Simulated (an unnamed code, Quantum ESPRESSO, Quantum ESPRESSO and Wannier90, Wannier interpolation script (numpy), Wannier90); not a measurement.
## IrOs: intrinsic spin Hall effect

Wanted: a Wannier model of IrOs with spin–orbit coupling and its spin Hall conductivity.

Method: PBE, plane waves, spinors with spin–orbit coupling; Wannier interpolation, in Quantum ESPRESSO and Wannier90.

Report form: the programs' logs are mostly left out.

## 1. Set-up

It takes space group P-6m2 (No. 187, hexagonal). Conventional cell: a = 2.744 Å, b = 2.744 Å, c = 4.361 Å, α = 90.00°, β = 90.00°, γ = 120.00°. Nearest to Os lie 6 Ir at 2.70 Å and 6 Os at 2.74 Å. Ir has 6 Os at 2.70 Å and 6 Ir at 2.74 Å nearest. Farther neighbours are not listed.

The cell is taken from the Materials Project. The cell comes from a database of computed structures and need not be a phase that has been made.

## 2. The state with spin–orbit coupling

A spin Hall current needs spin–orbit coupling here, so the states are spinors from the start. The run fixes the density and the energy scale for the windows of the Wannier step.

Contents of scf.in:

```
&control
  calculation = 'scf', prefix = 'w', outdir = './tmp', pseudo_dir = './pseudo'
/
&system
  ibrav = 0, nat = 2, ntyp = 2
  ecutwfc = 63
  occupations = 'smearing', smearing = 'fd', degauss = 0.003675
  nbnd = 55
  noncolin = .true., lspinorb = .true.
/
&electrons
  conv_thr = 1e-09, mixing_beta = 0.4, mixing_mode = 'plain', electron_maxstep = 100
/
CELL_PARAMETERS angstrom
 2.74362148 0.00000000 0.00000000
 -1.37181074 2.37604590 0.00000000
 0.00000000 0.00000000 4.36088301
ATOMIC_SPECIES
 Os 1.0 Os.upf
 Ir 1.0 Ir.upf
ATOMIC_POSITIONS crystal
 Os 0.33333333 0.66666667 0.00000000
 Ir 0.66666667 0.33333333 0.50000000
K_POINTS automatic
 9 9 5 0 0 0
```

Started as:

```
> OMP_NUM_THREADS=1 mpirun -n 2 pw.x -nk 2 -in scf.in > scf.out
```

Wall time 54 s (2 MPI ranks of Arm Neoverse V2, shared host).

Numbers from this step:

| Item | Value |
| --- | --- |
| Fermi energy | 26.08 eV |

The run, held to time reversal, converged; its Fermi energy lies at 26.08 eV on this program's zero.

## 3. States along a path

A path that lies mostly off the mesh serves as the test of the interpolation.

Contents of bands.in:

```
&control
  calculation = 'bands', prefix = 'w', outdir = './tmp', pseudo_dir = './pseudo', verbosity = 'low'
/
&system
  ibrav = 0, nat = 2, ntyp = 2
  ecutwfc = 63
  occupations = 'smearing', smearing = 'fd', degauss = 0.003675
  nbnd = 55
  noncolin = .true., lspinorb = .true.
/
&electrons
  conv_thr = 1e-09, mixing_beta = 0.4, mixing_mode = 'plain', electron_maxstep = 100, diago_full_acc = .true.
/
CELL_PARAMETERS angstrom
 2.74362148 0.00000000 0.00000000
 -1.37181074 2.37604590 0.00000000
 0.00000000 0.00000000 4.36088301
ATOMIC_SPECIES
 Os 1.0 Os.upf
 Ir 1.0 Ir.upf
ATOMIC_POSITIONS crystal
 Os 0.33333333 0.66666667 0.00000000
 Ir 0.66666667 0.33333333 0.50000000
K_POINTS crystal_b
6
 0.00000000 0.00000000 0.00000000 10
 0.50000000 0.00000000 0.00000000 10
 0.33333333 0.33333333 0.00000000 10
 0.00000000 0.00000000 0.00000000 10
 0.00000000 0.00000000 0.50000000 10
 0.50000000 0.00000000 0.50000000 10
```

Started as:

```
> OMP_NUM_THREADS=1 mpirun -n 2 pw.x -nk 2 -in bands.in > bands.out
```

Elapsed: 80 s, on 2 MPI ranks.

## 4. Non-self-consistent run

This interface needs every point of a uniform mesh, without symmetry, and many empty states for the outer window.

Contents of nscf.in:

```
&control
  calculation = 'nscf', prefix = 'w', outdir = './tmp', pseudo_dir = './pseudo', verbosity = 'low'
/
&system
  ibrav = 0, nat = 2, ntyp = 2
  ecutwfc = 63
  occupations = 'smearing', smearing = 'fd', degauss = 0.003675
  nbnd = 90
  noncolin = .true., lspinorb = .true.
  nosym = .true., noinv = .true.
/
&electrons
  conv_thr = 1e-09, mixing_beta = 0.4, mixing_mode = 'plain', electron_maxstep = 100, diago_full_acc = .true.
/
CELL_PARAMETERS angstrom
 2.74362148 0.00000000 0.00000000
 -1.37181074 2.37604590 0.00000000
 0.00000000 0.00000000 4.36088301
ATOMIC_SPECIES
 Os 1.0 Os.upf
 Ir 1.0 Ir.upf
ATOMIC_POSITIONS crystal
 Os 0.33333333 0.66666667 0.00000000
 Ir 0.66666667 0.33333333 0.50000000
K_POINTS crystal
108
 0.0000000000 0.0000000000 0.0000000000 0.00925926
 0.0000000000 0.0000000000 0.3333333333 0.00925926
 0.0000000000 0.0000000000 0.6666666667 0.00925926
 ... (the rest of the uniform mesh)
```

Started as:

```
> OMP_NUM_THREADS=1 mpirun -n 2 pw.x -nk 2 -in nscf.in > nscf.out
```

Run time: 5.8 min. Hardware: 2 MPI ranks.

## 5. The interface to Wannier90

Overlaps between neighbouring points give spreads and the position operator; the spin matrices serve the spin current.

Contents of pw2wan.in:

```
&inputpp
  outdir = './tmp', prefix = 'w', seedname = 'w'
  write_mmn = .true., write_amn = .true., write_spn = .true., spn_formatted = .true.
/
```

Started as:

```
> OMP_NUM_THREADS=1 mpirun -n 2 pw2wannier90.x -in pw2wan.in > pw2wannier90.out
```

It took 47 s on 2 MPI ranks.

## 6. Wannier90

The subspace is chosen for smoothness across the zone with the frozen states kept; with no localisation steps the functions are the projections of the trial orbitals on that subspace.

Contents of w.win:

```
num_wann = 36
num_bands = 74
exclude_bands = 1-16
dis_win_max = 69.58
dis_froz_max = 29.08
dis_num_iter = 100
dis_conv_tol = 1e-7
dis_mix_ratio = 0.8
num_iter = 0
conv_tol = 1e-6
conv_window = 4
num_print_cycles = 50
guiding_centres = true
spinors = true
spn_formatted = true
write_u_matrices = true
begin projections
f=0.333333,0.666667,0.000000:s;p;d
f=0.666667,0.333333,0.500000:s;p;d
end projections
begin unit_cell_cart
ang
 2.74362148 0.00000000 0.00000000
 -1.37181074 2.37604590 0.00000000
 0.00000000 0.00000000 4.36088301
end unit_cell_cart
begin atoms_frac
Os 0.33333333 0.66666667 0.00000000
Ir 0.66666667 0.33333333 0.50000000
end atoms_frac
mp_grid = 6 6 3
begin kpoints
 0.0000000000 0.0000000000 0.0000000000
 0.0000000000 0.0000000000 0.3333333333
 0.0000000000 0.0000000000 0.6666666667
 ... (the rest of the uniform mesh)
end kpoints
```

Started as:

```
> OMP_NUM_THREADS=1 mpirun -n 2 wannier90.x w > wannier90.out
```

Wannier90's subspace iteration was stopped at its cap, which is common practice; the check of the interpolation is the first test of the model.

Numbers from this step:

```yaml
gauge_invariant_spread: 29.71 Å²
diagonal_spread: 0.02817 Å²
off_diagonal_spread: 21.16 Å²
total_spread: 50.90 Å²
```

## 7. Check of the interpolation

Before any sum the model is held against the path.

Contents of w.win:

```
(the same file with)
geninterp = true
```

Started as:

```
> OMP_NUM_THREADS=1 postw90.x w > geninterp.out
```

Wannier model against the run's bands. Electronic bands along the path, in eV, zero at the Fermi level; # counts the bands kept:

| point | #12 | #13 | #14 | #15 | #16 | #17 | #18 | #19 |
| --- | --- | --- | --- | --- | --- | --- | --- | --- |
| Γ | -2.28 | -2.28 | -1.94 | -1.94 | -0.73 | -0.73 | 0.53 | 0.53 |
| halfway | -1.93 | -1.93 | -1.40 | -1.40 | -0.69 | -0.69 | 1.43 | 1.43 |
| M | 0.59 | 0.59 | 1.58 | 1.58 | 2.16 | 2.16 | 3.46 | 3.46 |
| halfway | 0.44 | 0.60 | 1.11 | 1.15 | 1.34 | 1.41 | 4.12 | 4.15 |
| K | 0.15 | 0.39 | 0.60 | 0.92 | 1.02 | 1.02 | 4.42 | 4.43 |
| halfway | -1.69 | -1.61 | -1.00 | -0.97 | 0.27 | 0.33 | 1.30 | 1.32 |
| Γ | -2.28 | -2.28 | -1.94 | -1.94 | -0.73 | -0.73 | 0.53 | 0.53 |
| halfway | -2.38 | -2.38 | -1.38 | -1.38 | -1.27 | -1.15 | 0.65 | 0.65 |
| A | -3.35 | -3.35 | -0.36 | -0.36 | -0.20 | -0.20 | 0.31 | 0.31 |
| halfway | -2.44 | -2.43 | 0.00 | 0.00 | 0.11 | 0.12 | 0.83 | 0.83 |
| L | -0.61 | -0.61 | 0.72 | 0.72 | 1.96 | 1.96 | 2.31 | 2.31 |

The same for DFT:

| point | #12 | #13 | #14 | #15 | #16 | #17 | #18 | #19 |
| --- | --- | --- | --- | --- | --- | --- | --- | --- |
| Γ | -2.28 | -2.28 | -1.94 | -1.94 | -0.73 | -0.73 | 0.53 | 0.53 |
| M | 0.59 | 0.59 | 1.58 | 1.58 | 2.16 | 2.16 | 3.34 | 3.34 |
| K | 0.15 | 0.39 | 0.60 | 0.92 | 1.02 | 1.02 | 4.39 | 4.41 |
| Γ | -2.28 | -2.28 | -1.94 | -1.94 | -0.73 | -0.73 | 0.53 | 0.53 |
| A | -3.33 | -3.33 | -0.36 | -0.36 | -0.20 | -0.20 | 0.31 | 0.31 |
| L | -0.61 | -0.61 | 0.72 | 0.72 | 1.93 | 1.93 | 2.24 | 2.24 |

Numbers from this step:

| Quantity | Value |
| --- | --- |
| miss along the path near the Fermi energy, r.m.s. | 0.0167 eV |
| miss along the path near the Fermi energy, largest | 0.192 eV |

## 8. Interpolation on dense meshes

Now the model is summed over the zone. Several meshes show the convergence; the finer ones use the symmetry of the state to skip equivalent points.

A script takes Wannier90's subspace and gauge as they are, with no iterations of its own, and reads the exact spin matrices. Pairs of states closer than 0.02 eV are damped in the spin and orbital sums (the key broadening serves the optics alone). Meshes are rounded to multiples of the Wannier mesh, and the results are averaged over the point group, which imposes its zeros and equalities. The key l_leaves_out drops the listed p shells from the orbital operator. 

Contents of berry.in:

```
seed = w
model = wannier90
reduce_mesh = true
fermi_energy = 26.07676
temperature = 300
threads = 2
electrons = 17
meshes = 24 24 12  54 54 27  78 78 39
outer_window = 14.63 69.58
frozen_window = 14.63 29.08
l_leaves_out = 2 5  # p shells of the metals
broadening = 0.1
plane = -0.5 -0.5 -0.0  1 0 0  0 1 0
plane_points = 61
node_window = 0.2
node_mesh = 14
```

Started as:

```
> python berry.py berry.in
```

Elapsed: 56 s, on 2 threads; peak memory 0.49 GiB.

Counting electrons on the dense mesh moves the Fermi energy by -35 meV from the typed one; the mesh and smearing of the self-consistent run and the miss of the model all enter. All sums of the script use the moved value.

The model follows the run's bands within 1.5 eV of the Fermi energy to 17 meV r.m.s. and 192 meV at worst, inside the 50 and 400 meV that were set as limits.

On the meshes from coarse to fine the spin Hall component z:xy at 300 K reads 1440, 1373 and 1277 (hbar/e) S/cm. The last step changes it by about 8 %, in the same direction as the step before and not much less, so it is still drifting.

T = 300 K, mesh [78, 78, 39]. Spin Hall conductivity against shift of the Fermi energy, zero at the neutral filling; values in (hbar/e) S/cm:

| shift of the Fermi energy (eV) | z:xy | x:yz | y:zx |
| --- | --- | --- | --- |
| -1.50 | -46.3 | -139 | 949 |
| -1.35 | -169 | -287 | 809 |
| -1.20 | -188 | -521 | 632 |
| -1.05 | -148 | -625 | 412 |
| -0.95 | -52 | -638 | 299 |
| -0.80 | 86.6 | -432 | 345 |
| -0.65 | 222 | -240 | 610 |
| -0.50 | 353 | -141 | 737 |
| -0.35 | 540 | -36.3 | 790 |
| -0.20 | 796 | 250 | 1040 |
| -0.05 | 1165 | 357 | 1168 |
| 0.00 | 1277 | 122 | 1004 |
| 0.05 | 1385 | -193 | 791 |
| 0.20 | 1418 | -624 | 547 |
| 0.35 | 1438 | -278 | 715 |
| 0.50 | 1457 | -316 | 801 |
| 0.65 | 1696 | -556 | 1260 |
| 0.80 | 1929 | -131 | 1412 |
| 0.95 | 2114 | 436 | 1543 |
| 1.05 | 2010 | 616 | 1606 |
| 1.20 | 1801 | 520 | 1511 |
| 1.35 | 1522 | 659 | 1376 |
| 1.50 | 1411 | 1091 | 1724 |

Sign(Ω) log10(1 + |Ω|/Å²), Ω along z of the filled states over k along [1.0, 0.0, 0.0] and k along [0.0, 1.0, 0.0].

Ten even steps from '0' (-0.96) to '9' (0.96), each cell a mean:
```
544446544564444555553454355555
554443544454344555554433345555
555500455555212555554332234455
447964665555664797544432122444
446633554333445335644332212234
555333554333344543345554333345
455344655433334555544554344444
345345666543334556654444355554
546444666665334566665435645555
557833666666543666666543875555
555863555555654566555553585555
444414644444334543444444631444
444421654333333654333333661244
444453465433334566433333555354
544446555543344566654333456456
555556544554444566665443556445
456666544456654556666544666444
567787766553466455666544663355
555778765554202533444433530255
445567766544444787444445994444
444456665544444556545554655544
444446545644444555534554355554
```
Columns: k along [1.0, 0.0, 0.0] from -0.5 to 0.5; rows upwards: k along [0.0, 1.0, 0.0] from -0.5 to 0.5.

Touching points found near the Fermi energy:

| k1 | k2 | k3 | lower band of the model | E - EF (eV) | Chern number (0: line or unresolved) |
| --- | --- | --- | --- | --- | --- |
| 0.0987 | 0.0122 | 0.5 | 19 | -0.071 | 0 |
| 0.0122 | 0.0987 | -0.5 | 19 | -0.071 | 0 |
| -0.0634 | -0.0559 | 0.5 | 19 | -0.072 | 0 |
| -0.1332 | -0.1332 | -0.4895 | 18 | 0.067 | -1 |
| 0 | 0.1508 | 0.4385 | 19 | -0.062 | 0 |
| 0.1508 | 0 | 0.4385 | 19 | -0.062 | 0 |
| -0.3099 | -0.4559 | 0 | 15 | -0.125 | 0 |
| -0.4559 | -0.3099 | 0 | 15 | -0.125 | 0 |
| 0.15 | 0.15 | 0.2915 | 19 | -0.134 | 0 |
| -0.2616 | -0.1286 | 0 | 17 | -0.132 | 0 |
| -0.1286 | -0.2616 | 0 | 17 | -0.132 | 0 |
| 0.1076 | -0.1076 | 0.4665 | 19 | -0.103 | 0 |
| -0.1075 | 0.1075 | 0.4665 | 19 | -0.103 | 0 |
| 0.2854 | 0.4292 | 0.167 | 15 | -0.036 | 1 |
| 0.4292 | 0.2854 | 0.167 | 15 | -0.036 | 1 |
| 0.1598 | 0 | -0.4363 | 19 | -0.039 | 0 |
| 0 | 0.1598 | -0.4363 | 19 | -0.039 | 0 |
| 0.3208 | 0 | 0.5 | 17 | 0.128 | 0 |
| 0 | 0.3208 | 0.5 | 17 | 0.128 | 0 |
| -0.4924 | -0.4924 | -0.3267 | 15 | -0.043 | 0 |
| -0.1684 | 0 | -0.435 | 19 | -0.013 | 0 |
| 0 | -0.1684 | -0.435 | 19 | -0.013 | 0 |
| 0.2999 | -0.15 | 0.2915 | 19 | -0.134 | 0 |
| -0.15 | 0.2999 | 0.2915 | 19 | -0.134 | 0 |
| -0.0582 | 0.1193 | -0.5 | 19 | -0.072 | 0 |
| 0.1193 | -0.0582 | -0.5 | 19 | -0.072 | 0 |
| 0.3204 | -0.3204 | 0.5 | 17 | 0.127 | 0 |
| -0.3204 | 0.3204 | -0.5 | 17 | 0.127 | 0 |
| -0.2854 | -0.2854 | 0.167 | 15 | -0.036 | -1 |
| 0.4924 | 0.0151 | -0.3267 | 15 | -0.043 | 0 |
| 0.0151 | 0.4924 | -0.3267 | 15 | -0.043 | 0 |
| -0.1892 | 0.1892 | -0.4343 | 19 | 0.062 | 0 |
| 0.1892 | -0.1892 | -0.4343 | 19 | 0.062 | 0 |
| -0.2156 | 0.2156 | 0.4355 | 19 | 0.16 | 0 |
| 0.2156 | -0.2156 | 0.4355 | 19 | 0.16 | 0 |
| -0.4292 | -0.2854 | 0.167 | 15 | -0.036 | -1 |
| -0.2854 | -0.4292 | 0.167 | 15 | -0.036 | -1 |
| 0.15 | 0.15 | -0.2915 | 19 | -0.134 | 0 |
| -0.2854 | -0.4292 | -0.167 | 15 | -0.036 | 1 |
| -0.4292 | -0.2854 | -0.167 | 15 | -0.036 | 1 |

Lorentzian half width 0.1 eV; sound only where both levels lie in the frozen window. Table of interband conductivity by photon energy:

| photon energy (eV) | Re xx = Re yy (S/cm) | Re zz (S/cm) |
| --- | --- | --- |
| 0.000 | 1508 | 3875 |
| 0.200 | 1811 | 5194 |
| 0.400 | 2952 | 7365 |
| 0.600 | 4324 | 10116 |
| 0.800 | 5405 | 12491 |
| 1.000 | 5187 | 11226 |
| 1.200 | 4999 | 9130 |
| 1.400 | 5117 | 8639 |
| 1.600 | 5533 | 8980 |
| 1.800 | 6510 | 9194 |
| 2.000 | 7664 | 8618 |
| 2.200 | 9903 | 9248 |
| 2.400 | 12494 | 10918 |
| 2.600 | 14913 | 11687 |
| 2.800 | 14100 | 10804 |
| 3.000 | 12978 | 9625 |
| 3.200 | 12153 | 8734 |
| 3.400 | 11719 | 8219 |
| 3.600 | 10924 | 8168 |
| 3.800 | 11720 | 9248 |
| 4.000 | 13077 | 9825 |
| 4.200 | 11902 | 10094 |
| 4.400 | 10869 | 10403 |
| 4.600 | 9811 | 11116 |
| 4.800 | 8737 | 10352 |
| 5.000 | 7511 | 8071 |
| 5.200 | 6881 | 7101 |
| 5.400 | 6670 | 7078 |
| 5.600 | 6507 | 7311 |
| 5.800 | 6282 | 6995 |
| 6.000 | 5683 | 6090 |

## 9. Spin Hall conductivity by postw90

postw90 gives one component by its own formula, as a check of size and sign.

Contents of w.win:

```
(the same file with)
berry = true
berry_task = shc
shc_method = qiao
berry_kmesh = 18 18 9
shc_alpha = 2
shc_beta = 3
shc_gamma = 1
kubo_adpt_smr = false
kubo_smr_fixed_en_width = 0.1
fermi_energy_min = 25.0768
fermi_energy_max = 27.0768
fermi_energy_step = 0.1
```

Started as:

```
> OMP_NUM_THREADS=1 mpirun -n 2 postw90.x w > shc.out
```

T = 0 K, mesh [18, 18, 9]. The spin Hall conductivity, x:yz by shift of the Fermi energy, zero at the Fermi energy typed for the model:

| shift of the Fermi energy (eV) | spin Hall conductivity, x:yz ((hbar/e) S/cm) |
| --- | --- |
| -1.000 | -183 |
| -0.900 | -831 |
| -0.800 | -170 |
| -0.700 | -183 |
| -0.600 | 156 |
| -0.500 | -353 |
| -0.400 | -432 |
| -0.300 | -50 |
| -0.200 | 14.3 |
| -0.100 | 138 |
| 0.000 | -71.8 |
| 0.100 | -263 |
| 0.200 | 536 |
| 0.300 | -59.5 |
| 0.400 | -641 |
| 0.500 | 254 |
| 0.600 | -477 |
| 0.700 | -356 |
| 0.800 | -114 |
| 0.900 | 137 |
| 1.000 | 260 |

The scan is centred on the Fermi energy typed for the model. At zero temperature and on this coarse mesh it is a rough check: at zero shift it gives -71.8, and the dense sum at 300 K gave 122 for this component, at a Fermi energy moved by -35 meV. The two also damp close pairs of states differently (0.1 and 0.02 eV), which matters where spin–orbit splittings are that small.

## 10. What came out

```json
{"spin Hall conductivity z:xy (spin:current,field) at 300 K": "1277 (hbar/e) S/cm", "Wannier functions": "36, miss along the path 17 meV r.m.s. near the Fermi energy"}
```

What this shows: The spin Hall conductivity z:xy is 1277 (hbar/e) S/cm (in doubt, see below). Within ±1.0 eV this spin Hall component is largest in size, about 2114, with the Fermi energy shifted by 0.95 eV; away from zero shift the mesh wasn't checked. In doubt: the spin Hall value (not converged in the mesh). The curvature on the map reaches about 18 Å². The search found 8 touching points with a Chern number within 0.2 eV of the Fermi energy; their charges sum to +0. Only the intrinsic part is computed; wherever there are carriers, scattering adds side-jump and skew parts of either sign. The cell comes from a database of computed structures and need not be a phase that has been made.

[Logs and program files are shortened in this print: banners, set-up blocks, solver, clock and traceback lines can be left out without a mark of their own.]

[Logs are printed without paths, hosts, clocks, repeated set-up lines and the standing remarks that a program may print on its own settings, such as how far it seeks lower states.]

[Hosts, paths, dates, database ids (printed as entryN), source tags and the programs' standing remarks are cut or masked in the printed files.]

[Where a cell is said to come from a database of computed structures, the database is the Materials Project.]

[Lattice constants of own cells that a recipe calls measured were typed without a cited source.]

[This study's Quantum ESPRESSO runs used version 7.5.]
